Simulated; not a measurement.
```xyz
3
Lattice="3.880 0.000 0.000 -1.940 3.360 0.000 0.000 0.000 6.587" Properties=species:S:1:pos:R:3 pbc="T T T" subject="HfTe2 (P-3m1): phonon-mediated transition temperature" method="DFT PBEsol, scalar-relativistic, plane waves, PAW" program="unnamed code" settings_of_one_run="cutoff 420 eV, 9×9×4 k-mesh, Methfessel-Paxton occupations, smearing width 0.2 eV, 12×12×8 scattering mesh, 3×3×2 q-mesh" cost="10 runs, 22 min in all on 4 threads of Arm Neoverse V1, shared host (the runs of this entry)" notes="The program’s warnings: phonon interpolation lacks quadrupole term. The crystal may be a metal at this level alone. The resistivity is not converged: the component that moves most changes by 77 % between the two finest meshes at 300 K. No spin–orbit coupling, which matters for Hf. By the run’s own test λ is not converged in the fine mesh: it moves by 21 % between the two finest. The run’s transport test calls it not converged in the mesh; ρ(300 K) moves by 77 % in the component that moves most. μ* is a typed number, phonons are harmonic, and spin fluctuations are left out; at μ* = 0.13 McMillan’s formula turns 1 % in λ into about 7.5 % in Tc." meshes="q 3×3×2, k 9×9×4, scattering 12×12×8" coupling_constant_lambda="0.405" log_mean_phonon_energy_omega_log="10.1 meV" allen_dynes_tc_at_mu_star_0p1="0.537 K" allen_dynes_tc_at_mu_star_0p13="0.239 K" anisotropic_eliashberg_tc_at_mu_star_0p1="0.959 K" anisotropic_eliashberg_tc_at_mu_star_0p13="0.507 K"
Hf    0.000    0.000    0.000
Te    0.000    2.240    1.779
Te    1.940    1.120    4.808
```

[Logs are printed without paths, hosts, clocks, repeated set-up lines and the standing remarks that a program may print on its own settings, such as how far it seeks lower states.]

[Hosts, paths, dates, database ids (printed as entryN), source tags and the programs' standing remarks are cut or masked in the printed files.]
